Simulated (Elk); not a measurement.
# RbCl (Pm-3m): optical spectra by all-electron TDDFT kernels and BSE, part 2 of 2

Aim: the absorption spectrum of RbCl (Pm-3m) from independent particles, RPA, two TDDFT kernels and the Bethe-Salpeter equation.

Elk 11.2.3 (patched build); LDA with a scissors shift, linear response and BSE, all-electron APW+lo. Known limits of the many-body steps: not at the basis limit; coarse k mesh; bindings not settled in the k mesh.

So far. Step 8 (Adiabatic LDA kernel): ε(0) = 2.38, tallest peak 3.44 at 12.98 eV. Step 10 (BSE): ε(0) = 1.90, tallest peak 4.48 at 8.62 eV; lowest state 6.586 eV.

## 11. BSE, triplet (no exchange term)

Level of this step: Bethe-Salpeter equation on LDA with a scissors shift, all-electron APW+lo (Elk).

elk.in reads:

```
tasks
  185
  186
  187

xctype
  3

rgkmax
  8.5

gmaxvr
  18.0

lmaxapw
  10

lmaxo
  8

nxlo
  2

lorbcnd
  .true.

autolinengy
  .true.

tshift
  .false.

ngridk
  4 4 4

vkloff
  0.05 0.15 0.25

nempty
  10

swidth
  0.00551

scissor
  0.10899

gmaxrf
  2.5

wplot
  331 100 0
  0.0 0.6096

optcomp
  1 1
  2 2
  3 3

nvbse
  3

ncbse
  3

hxbse
  .false.

sppath
  './'

avec
  7.4379062985 0.0000000000 0.0000000000
  0.0000000000 7.4379062985 0.0000000000
  0.0000000000 0.0000000000 7.4379062985

atoms
  2
  'Rb.in'
  1
  0.0000000000 0.0000000000 0.0000000000
  'Cl.in'
  1
  0.5000000000 0.5000000000 0.5000000000
```

Started as:

```bash
OMP_NUM_THREADS=4 elk > log
```

Numbers of over 12 decimals in the logs are rounded to 6 here.

The log of the run:

```text
┌─────────────────────────────────┐
│ Elk code version 11.2.3 started │
└─────────────────────────────────┘

┌────────────────────┐
│ Current task : 185 │
└────────────────────┘

Info(writehmlbse): setting up BSE Hamiltonian matrix
Info(hmldbse): 1 of 64 k-points
Info(hmldbse): 3 of 64 k-points
[... further progress lines ...]

Info(writehmlbse): BSE Hamiltonian matrix written to HMLBSE.OUT

┌────────────────────┐
│ Current task : 186 │
└────────────────────┘
Info(writeevbse): diagonalising the BSE Hamiltonian matrix

Info(writeevbse):
 BSE eigenvectors and eigenvalues written to EVBSE.OUT
 BSE eigenvalues written to EIGVAL_BSE.OUT

┌────────────────────┐
│ Current task : 187 │
└────────────────────┘

Info(dielectric_bse):
 dielectric tensor written to EPSILON_BSE_ij.OUT
 for components
  i = 1, j = 1
  i = 2, j = 2
  i = 3, j = 3

┌──────────────────┐
│ Elk code stopped │
└──────────────────┘
```

It took 32 s on 4 threads of Arm Neoverse V2, shared host; peak memory 0.16 GiB; 2.1 min of CPU time.

The lowest triplet lies at 6.506 eV; without spin-orbit coupling triplets are dark, so no spectrum is read.

## 12. BSE, no direct term

Changes to elk.in since step 11:

```diff
@@ -65,3 +65,3 @@
 
-hxbse
+hdbse
   .false.
```

Started as:

```bash
OMP_NUM_THREADS=4 elk > log
```

The log of the run:

```text
┌─────────────────────────────────┐
│ Elk code version 11.2.3 started │
└─────────────────────────────────┘

┌────────────────────┐
│ Current task : 185 │
└────────────────────┘

Info(writehmlbse): setting up BSE Hamiltonian matrix
Info(hmlxbse): 1 of 64 k-points
Info(hmlxbse): 2 of 64 k-points
[... further progress lines ...]

Info(writehmlbse): BSE Hamiltonian matrix written to HMLBSE.OUT

┌────────────────────┐
│ Current task : 186 │
└────────────────────┘
Info(writeevbse): diagonalising the BSE Hamiltonian matrix

Info(writeevbse):
 BSE eigenvectors and eigenvalues written to EVBSE.OUT
 BSE eigenvalues written to EIGVAL_BSE.OUT

┌────────────────────┐
│ Current task : 187 │
└────────────────────┘

Info(dielectric_bse):
 dielectric tensor written to EPSILON_BSE_ij.OUT
 for components
  i = 1, j = 1
  i = 2, j = 2
  i = 3, j = 3

┌──────────────────┐
│ Elk code stopped │
└──────────────────┘
```

Wall time 9.1 s (4 threads); peak memory 0.16 GiB; 47 s of CPU time.

ε(0) = 1.68, tallest peak 3.38 at 11.58 eV; lowest state 7.748 eV.

## 13. BSE, fewer transitions

Changes to elk.in since step 12:

```diff
@@ -60,9 +60,6 @@
 nvbse
-  3
+  2
 
 ncbse
-  3
-
-hdbse
-  .false.
+  2
```

Started as:

```bash
OMP_NUM_THREADS=4 elk > log
```

The log of the run:

```text
┌─────────────────────────────────┐
│ Elk code version 11.2.3 started │
└─────────────────────────────────┘

┌────────────────────┐
│ Current task : 185 │
└────────────────────┘

Info(writehmlbse): setting up BSE Hamiltonian matrix
Info(hmlxbse): 1 of 64 k-points
Info(hmlxbse): 2 of 64 k-points
[... further progress lines ...]

Info(writehmlbse): BSE Hamiltonian matrix written to HMLBSE.OUT

┌────────────────────┐
│ Current task : 186 │
└────────────────────┘
Info(writeevbse): diagonalising the BSE Hamiltonian matrix

Info(writeevbse):
 BSE eigenvectors and eigenvalues written to EVBSE.OUT
 BSE eigenvalues written to EIGVAL_BSE.OUT

┌────────────────────┐
│ Current task : 187 │
└────────────────────┘

Info(dielectric_bse):
 dielectric tensor written to EPSILON_BSE_ij.OUT
 for components
  i = 1, j = 1
  i = 2, j = 2
  i = 3, j = 3

┌──────────────────┐
│ Elk code stopped │
└──────────────────┘
```

Elapsed: 27 s, on 4 threads; peak memory 0.15 GiB.

ε(0) = 1.61, tallest peak 3.37 at 7.57 eV; lowest state 6.648 eV.

## 14. BSE, beyond Tamm-Dancoff

Changes to elk.in since step 13:

```diff
@@ -60,6 +60,9 @@
 nvbse
-  2
+  3
 
 ncbse
-  2
+  3
+
+bsefull
+  .true.
```

Started as:

```bash
OMP_NUM_THREADS=4 elk > log
```

The log of the run:

```text
┌─────────────────────────────────┐
│ Elk code version 11.2.3 started │
└─────────────────────────────────┘

┌────────────────────┐
│ Current task : 185 │
└────────────────────┘

Info(writehmlbse): setting up BSE Hamiltonian matrix
Info(hmlxbse): 1 of 64 k-points
Info(hmlxbse): 2 of 64 k-points
[... further progress lines ...]

Info(writehmlbse): BSE Hamiltonian matrix written to HMLBSE.OUT

┌────────────────────┐
│ Current task : 186 │
└────────────────────┘
Info(writeevbse): diagonalising the BSE Hamiltonian matrix

Info(writeevbse):
 BSE eigenvectors and eigenvalues written to EVBSE.OUT
 BSE eigenvalues written to EIGVAL_BSE.OUT

┌────────────────────┐
│ Current task : 187 │
└────────────────────┘

Info(dielectric_bse):
 dielectric tensor written to EPSILON_BSE_ij.OUT
 for components
  i = 1, j = 1
  i = 2, j = 2
  i = 3, j = 3

┌──────────────────┐
│ Elk code stopped │
└──────────────────┘
```

Elapsed: 70 s, on 4 threads; peak memory 0.19 GiB; 4.5 min of CPU time.

ε(0) = 1.90, tallest peak 4.49 at 8.62 eV; lowest state 6.585 eV.

## 15. BSE, more valence bands than there are

Changes to elk.in since step 14:

```diff
@@ -60,3 +60,3 @@
 nvbse
-  3
+  200
 
@@ -64,5 +64,2 @@
   3
-
-bsefull
-  .true.
```

Started as:

```bash
OMP_NUM_THREADS=4 elk > log
```

The log of the run:

```text
┌─────────────────────────────────┐
│ Elk code version 11.2.3 started │
└─────────────────────────────────┘

┌────────────────────┐
│ Current task : 185 │
└────────────────────┘

Error(genidxbse): not enough valence states, reduce nvbse
```

Run time: 0.33 s. Hardware: 4 threads; peak memory 0.11 GiB.

The run stopped with an error after 0.33 s.

The program's words: Error(genidxbse): not enough valence states, reduce nvbse

The fault put into this input: more valence bands than there are.

## 16. The spectra together

All on the shifted 4×4×4 mesh, broadened by 0.15 eV. Times are wall times on 4 threads of Arm Neoverse V2, shared host, good to a factor of about two. BSE times leave out the screening step.

| level | ε(0) | tallest peak (eV) | height | lowest state (eV) | binding (eV) | time |
| --- | --- | --- | --- | --- | --- | --- |
| independent particles | 2.56 | 12.83 | 4.34 | - | - | 1.3 s |
| RPA with local fields | 2.26 | 10.22 | 3.03 | - | - | 4.2 s |
| bootstrap kernel | 2.68 | 9.37 | 6.25 | - | - | 4.5 s |
| adiabatic LDA kernel | 2.38 | 12.98 | 3.44 | - | - | 6.2 s |
| BSE | 1.90 | 8.62 | 4.48 | 6.586 | 1.154 | 40 s |
| BSE, triplet (no exchange term) | - | - | - | 6.506 | 1.234 | 32 s |
| BSE, no direct term | 1.68 | 11.58 | 3.38 | 7.748 | -0.008 | 9.1 s |
| BSE, fewer transitions | 1.61 | 7.57 | 3.37 | 6.648 | 1.091 | 27 s |
| BSE, beyond Tamm-Dancoff | 1.90 | 8.62 | 4.49 | 6.585 | 1.154 | 70 s |

## 17. What came out

| Quantity | Value |
| --- | --- |
| LDA gap | 4.53 eV |
| TB09 gap | 7.52 eV (loop not fully converged; the shift rests on it) |
| lowest exciton, BSE | 6.59 eV (not settled in the k mesh) |
| kernel nearest to BSE | bootstrap kernel |

In words: Judged by the weight under ε₂ up to 1 eV above the direct gap, bootstrap kernel comes nearest to BSE (35 % of it); the others hold 12 % (independent particles), 11 % (adiabatic LDA kernel) and 10 % (RPA with local fields). BSE puts the lowest exciton at 6.59 eV, 1.15 eV under the least direct gap on this mesh; one mesh cell's Coulomb term is 1.15 eV, so the binding is not shown settled. Local fields lower ε(0) from 2.56 to 2.26. BSE gives 1.90 from its narrow window of bands, against 1.68 without the direct term. No kernel puts its tallest peak under the direct gap; smaller peaks under it are not judged by this test. The variant «triplet (no exchange term)» moves the lowest state by −0.080 eV. The variant «no direct term» moves the lowest state by +1.162 eV. The variant «fewer transitions» moves the lowest state by +0.063 eV. The variant «beyond Tamm-Dancoff» moves the lowest state by under 1 meV. The mesh is coarse, so peak shapes are jagged and only trends between levels carry over. The shifted mesh breaks the symmetry, so axes that should agree can differ.

[Paths, hosts, dates, memory and timing lines, banners, echoed tables and standing remarks are left out of the program output.]

[Logs are printed without paths, hosts, clocks, repeated set-up lines and the standing remarks that a program may print on its own settings, such as how far it seeks lower states.]

[Runs of the session that timed out or met a known fault of the program may be left out.]

[Hosts, paths, dates, database ids (printed as entryN), source tags and the programs' standing remarks are cut or masked in the printed files.]
